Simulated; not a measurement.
# NdScO3 (Pnma): phonons and vibrational spectra, part 2 of 3

Task: relax NdScO3 (Pnma), then find its harmonic phonons.

DFT PBEsol+U, scalar-relativistic, plane waves, PAW; PAW set soft_1.

So far, magnetization (μB): step 2 (a magnetic order at the starting cell, magnetic order ferromagnetic) 12.0; step 7 (bringing the structure to rest) 12. The relaxed cell has a, b, c = 5.767, 7.964, 5.548 Å (conventional setting).

In doubt: a part-filled 4f shell, where there is one, can sit in one of many states, so energies may not be the lowest and differences between runs may mislead; derivatives with an open 4f shell can jump between states, which bears on forces and vibrations.

## 8. Tight relaxation

Phonons need a cell at rest on their own settings, so the relaxation is repeated with tight tolerances on forces and stress on the k mesh and occupations of the first response run.

The input, input.yaml:

```yaml
crystal:
  lattice:
    - [5.7668618316, 0.0, 0.0]
    - [0.0, 7.9644806181, 0.0]
    - [0.0, 0.0, 5.5484473972]
  atoms:
    - { symbol: Nd, position: [0.9441063594, 0.25, 0.0144884554], spin: 3.16 }
    - { symbol: Nd, position: [0.0558936406, 0.75, 0.9855115446], spin: 3.16 }
    - { symbol: Nd, position: [0.5558936406, 0.75, 0.5144884554], spin: 3.16 }
    - { symbol: Nd, position: [0.4441063594, 0.25, 0.4855115446], spin: 3.16 }
    - { symbol: Sc, position: [0.5, 0.0, 0.0] }
    - { symbol: Sc, position: [0.5, 0.5, 0.0] }
    - { symbol: Sc, position: [0.0, 0.0, 0.5] }
    - { symbol: Sc, position: [0.0, 0.5, 0.5] }
    - { symbol: O, position: [0.541300185, 0.25, 0.8906727364] }
    - { symbol: O, position: [0.458699815, 0.75, 0.1093272636] }
    - { symbol: O, position: [0.958699815, 0.75, 0.3906727364] }
    - { symbol: O, position: [0.041300185, 0.25, 0.6093272636] }
    - { symbol: O, position: [0.3013428802, 0.9423369761, 0.6979111793] }
    - { symbol: O, position: [0.6986571198, 0.4423369761, 0.3020888207] }
    - { symbol: O, position: [0.1986571198, 0.0576630239, 0.1979111793] }
    - { symbol: O, position: [0.8013428802, 0.5576630239, 0.8020888207] }
    - { symbol: O, position: [0.6986571198, 0.0576630239, 0.3020888207] }
    - { symbol: O, position: [0.3013428802, 0.5576630239, 0.6979111793] }
    - { symbol: O, position: [0.8013428802, 0.9423369761, 0.8020888207] }
    - { symbol: O, position: [0.1986571198, 0.4423369761, 0.1979111793] }
kpoints:
  mp_grid: { grid: [4, 4, 4] }
hamiltonian:
  xc: pbesol
  hubbard:
    sites: [{ species: Nd, l: f, u_eff: 5.0 }]
    projectors: ortho-atomic
  pseudopotentials: { kind: paw, paw: { folder: soft_1 }, xc_functional: pbe }
scf:
  occupations: { method: gaussian, width: 0.02 }
output:
  forces: true
  stress: true
  eigenvalues: true
  populations: true
magnetization:
  spin_polarized: true
relax:
  adjacent_minimum: "off"
  f_tol: 0.001
  max_steps: 60
  cell: { stress_tol: 0.01 }
```

Started as:

```sh
$ dft run input.yaml --threads 16 --pin off --max-ram 61440MiB --backend cuda --events-out ev --progress --plain --runs-dir out --max-vram 78GiB
```

Numbers of over 12 decimals in the logs are rounded to 6 here.

The log of the run:

```text
[...]
Crystal: 20 atoms, lattice volume = 254.841 Å³
Basis set: ecut = 420 eV, 5007 PW (Γ), exchange–correlation on 80×108×80 points (8 copies of the dense FFT grid, shifted against one another)
Bands: 117, of which v1, the nominal top of the filled ones, is band 86 counted from 1 (85 counted from 0)
Symmetry: 8 space group operations
[...]
k-points: 27 of 64
[...]
Starting moments: Σ|m| = 12.64 μB on 4 of 20 sites
[...]
- { symbol: O, position: [0.1986571198, 0.442337, 0.197911] }
--- Löwdin populations: 20 sites ---
  site symbol       q [e]    m [muB]
     0     Nd     13.0776     3.0370
     1     Nd     13.0776     3.0370
     2     Nd     13.0776     3.0370
     3     Nd     13.0776     3.0370
     4     Sc      9.9428     0.0046
     5     Sc      9.9428     0.0046
     6     Sc      9.9428     0.0046
     7     Sc      9.9428     0.0046
[...]
16      O      6.6274    -0.0147
    17      O      6.6274    -0.0147
    18      O      6.6274    -0.0147
    19      O      6.6274    -0.0147
  spilling = 0.002662 (of n_electrons = 172.000000)
[key lines of the parts left out:]
SCF converged after 27 iterations
```

Elapsed: 19 s, on 1 × NVIDIA GB200 with 16 threads of Arm Neoverse V2, shared host; peak memory 1.9 GiB.

Little changed from the start: no atom moved by 0.005 Å and no cell edge by 0.1 %.

This step gave:

* pressure: -4.74e-4 GPa

The largest force component left is 0.12 meV/Å and the pressure is 0.000 GPa, within the tolerances set. The cell now holds 12.74 Å³/atom.

## 9. Modes at Γ

The zone centre is the only wavevector solved here; it holds the modes that light can see, as far as symmetry allows. The response to a homogeneous field gives the Born charges and the dielectric tensor.

input.yaml, as its differences from that of step 8:

```diff
@@ -36,5 +36,4 @@
   occupations: { method: gaussian, width: 0.02 }
+  convergence: { dr2_threshold: 1.0e-10 }
 output:
-  forces: true
-  stress: true
   eigenvalues: true
@@ -43,6 +42,5 @@
   spin_polarized: true
-relax:
-  adjacent_minimum: "off"
-  f_tol: 0.001
-  max_steps: 60
-  cell: { stress_tol: 0.01 }
+phonons:
+  method: dfpt
+  dielectric: true
+  rigid_motions: translations
```

The log of the run:

```text
[...]
Crystal: 20 atoms, lattice volume = 254.841 Å³
Basis set: ecut = 420 eV, 5007 PW (Γ), exchange–correlation on 80×108×80 points (8 copies of the dense FFT grid, shifted against one another)
Bands: 132, of which v1, the nominal top of the filled ones, is band 86 counted from 1 (85 counted from 0)
Symmetry: 8 space group operations
[...]
k-points: 27 of 64
[...]
SCF 1 converged in 29 iterations: F = -44155.960718 eV  dr2 = 4.87e-12
[...]
a single point of the input's cell can leave the moments in the input for a lower state (scf.lower_state_search): this run first made a single point of its cell. This run's own SCFs start from the density of the state that the single point found, with the moments in the input. The single point stayed on the moments in the input.
[...]
Bands: 117, of which v1, the nominal top of the filled ones, is band 86 counted from 1 (85 counted from 0)
k-points: 36 of 64 (irreducible under 1 space group operation, time reversal used)
[...]
Stability of the state it starts from, as read at its close in the collinear treatment: not read negative (Ritz values of 1 − χ₀K, real part plus size of imaginary part, from 0.0062 to 0.0083, by its mixing steps under the symmetry group of the SCF that read it); nothing settles its magnetic order
Starting moments: Σ|m| = 12.64 μB on 4 of 20 sites; this step starts from the density that it was given
[...]
iter 1 solved again at ethr=5.45e-9 eV; its pass at ethr=3.10e-3 eV (dr2=9.38e-6 eV) is discarded
SCF iter   1: F=—  HF=-44155.960643 eV  |F-HF|=—  |Δ(HF+E_count)|=         —  Δρ=2.03e-7 (↑2.03e-7 ↓5.72e-8)  dr2=1.08e-10  dr2_m=1.59e-11  M=12.000 μB ∫|m|=12.357 μB  β_m=0.30  ethr=5.45e-9  ⟨swp⟩=5.9  Hψ=68610  notcnv=0
[...]
SCF 2 converged in 3 iterations: F = -44155.960718 eV  dr2 = 9.89e-12
[...]
SCF 1 converged in 29 iterations: F = -44155.715240 eV  dr2 = 3.34e-11
[...]
SCF converged after 3 iterations
[...]
133.22      1             0.0000
        152.09      1             0.0000
        158.44      1             0.0000
        165.97      1            37.7323
        174.51      1             0.7617
        186.48      1             1.1610
        188.53      1            31.0090
        195.89      1             0.0000
        216.17      1             0.0000
        221.60      1             0.0000
        230.59      1             6.9217
        239.41      1             0.0000
        256.47      1             0.0000
        269.58      1            37.8562
        273.82      1            29.9958
        280.41      1             0.4831
        281.49      1             0.0000
        301.30      1             0.0000
        301.37      1             0.7230
        305.31      1             0.0000
        316.65      1            19.0312
        325.28      1            60.3090
        329.28      1             0.0000
        337.33      1            13.2250
        345.02      1             0.4720
        353.63      1             0.0000
        356.80      1             0.0000
        362.87      1            61.5880
        376.61      1             0.0000
        390.63      1             9.6246
        411.10      1            10.5503
        414.33      1             0.0000
        419.19      1             0.0000
        421.50      1             0.0000
        439.93      1             8.6761
        444.19      1             0.0000
        454.03      1             0.0837
        454.61      1             0.0430
        467.74      1            26.1171
        470.32      1             0.0000
[...]
optical modes at Γ + LO–TO along q̂ = [0.0000, 0.0000, 1.0000]:
      ω (cm⁻¹)  modes    IR ((D/Å)²/amu)
[...]
470.32      1             0.0000
        472.70      1             0.0000
        474.17      1             0.0000
        474.30      1            25.4060
        480.10      1             0.0000
        480.67      1             8.5869
        499.15      1             0.0000
        526.04      1             1.7028
        602.85      1             0.0000
        639.04      1             0.0000
        645.67      1           169.9365
        656.39      1             0.0000
--- Löwdin populations: 20 sites ---
  site symbol       q [e]    m [muB]
     0     Nd     13.0776     3.0370
     1     Nd     13.0776     3.0370
     2     Nd     13.0776     3.0370
     3     Nd     13.0776     3.0370
     4     Sc      9.9428     0.0046
     5     Sc      9.9428     0.0046
     6     Sc      9.9428     0.0046
     7     Sc      9.9428     0.0046
     8      O      6.6103    -0.0144
     9      O      6.6103    -0.0144
    10      O      6.6103    -0.0144
    11      O      6.6103    -0.0144
    12      O      6.6274    -0.0147
    13      O      6.6274    -0.0147
    14      O      6.6274    -0.0147
    15      O      6.6274    -0.0147
    16      O      6.6274    -0.0147
    17      O      6.6274    -0.0147
    18      O      6.6274    -0.0147
    19      O      6.6274    -0.0147
  spilling = 0.002662 (of n_electrons = 172.000000)
```

Run time: 2.1 min. Hardware: 1 × NVIDIA GB200 with 16 threads; peak memory 13 GiB; 19 min of CPU time.

Numbers from this step:

```
sum-rule residual before enforcement                    : 5.61e-5 eV/Å²
miss of the charge sum rule                             : 0.002853 e
estimated error of the dielectric tensor                : 0.02203
estimated error of the Born charges                     : 0.1378 e
point group                                             : mmm
highest optical mode at the zone centre (no LO-TO term) : 656.4 cm⁻¹
lowest optical zone-centre mode                         : 84.24 cm⁻¹
mean high-frequency dielectric constant                 : 5.082
largest Born charge (third of the trace)                : 4.129 e
mean static dielectric constant                         : 30.73
top of the zone-centre spectrum with the field          : 656.4 cm⁻¹
```

Without the LO-TO term. Patterns of degenerate modes are one choice out of their space. The modes at Γ (shares of kinetic energy by element, %); the lowest 24 and highest 6 of 60:

| mode | frequency (cm⁻¹) | symmetry | Nd % | Sc % | O % |
| --- | --- | --- | --- | --- | --- |
| 1 | 0.0 | acoustic | 61 | 19 | 20 |
| 2 | 0.0 | acoustic | 61 | 19 | 20 |
| 3 | 0.0 | acoustic | 61 | 19 | 20 |
| 4 | 84.2 | Au | 83 | 5 | 12 |
| 5 | 103.0 | B3u | 82 | 13 | 5 |
| 6 | 110.0 | B1u | 84 | 13 | 3 |
| 7 | 111.1 | Ag | 97 | 0 | 3 |
| 8 | 115.0 | B2g | 97 | 0 | 3 |
| 9 | 115.1 | B3g | 91 | 0 | 9 |
| 10 | 124.8 | B2u | 25 | 8 | 68 |
| 11 | 125.3 | Ag | 74 | 0 | 26 |
| 12 | 133.2 | B1g | 74 | 0 | 26 |
| 13 | 152.1 | B2g | 97 | 0 | 3 |
| 14 | 158.4 | Au | 15 | 29 | 56 |
| 15 | 166.0 | B1u | 29 | 15 | 56 |
| 16 | 179.9 | B2u | 6 | 76 | 19 |
| 17 | 188.5 | B3u | 35 | 23 | 42 |
| 18 | 195.9 | B1g | 17 | 0 | 83 |
| 19 | 216.2 | Au | 0 | 90 | 10 |
| 20 | 221.6 | Ag | 27 | 0 | 73 |
| 21 | 230.6 | B3u | 4 | 45 | 51 |
| 22 | 239.4 | Au | 0 | 47 | 53 |
| 23 | 256.5 | B2g | 3 | 0 | 97 |
| 24 | 269.6 | B1u | 4 | 58 | 37 |
| 55 | 499.1 | B2g | 0 | 0 | 100 |
| 56 | 502.6 | B1u | 1 | 5 | 94 |
| 57 | 526.0 | B3u | 1 | 33 | 67 |
| 58 | 602.9 | B1g | 2 | 0 | 98 |
| 59 | 639.0 | B2g | 0 | 0 | 100 |
| 60 | 656.4 | B3g | 0 | 0 | 100 |

Displacements in mode 4 (84.2 cm⁻¹), the largest set to 1:
```
Nd1  0.00 -1.00  0.00
Nd2  0.00 -1.00  0.00
Nd3  0.00  1.00  0.00
Nd4  0.00  1.00  0.00
Sc5 -0.17 -0.13  0.40
Sc6  0.17 -0.13 -0.40
Sc7  0.17  0.13  0.40
Sc8 -0.17  0.13 -0.40
O9   0.00 -0.16  0.00
O10  0.00 -0.16  0.00
O11  0.00  0.16  0.00
O12  0.00  0.16  0.00
O13 -0.29 -0.25  0.69
O14  0.29 -0.25 -0.69
O15  0.29  0.25  0.69
O16 -0.29  0.25 -0.69
```

Displacements in mode 24 (269.6 cm⁻¹), the largest set to 1:
```
Nd1  0.12  0.00 -0.16
Nd2  0.12  0.00 -0.16
Nd3 -0.12  0.00 -0.16
Nd4 -0.12  0.00 -0.16
Sc5 -0.53  0.61  1.00
Sc6 -0.53 -0.61  1.00
Sc7  0.53 -0.61  1.00
Sc8  0.53  0.61  1.00
O9  -0.55  0.00 -0.14
O10 -0.55  0.00 -0.14
O11  0.55  0.00 -0.14
O12  0.55  0.00 -0.14
O13  0.65  0.70 -0.63
O14  0.65 -0.70 -0.63
O15 -0.65 -0.70 -0.63
O16 -0.65  0.70 -0.63
```

(Continued in part 3 of 3.)

[Logs are printed without paths, hosts, clocks, repeated set-up lines and the standing remarks that a program may print on its own settings, such as how far it seeks lower states.]

[Hosts, paths, dates, database ids (printed as entryN), source tags and the programs' standing remarks are cut or masked in the printed files.]
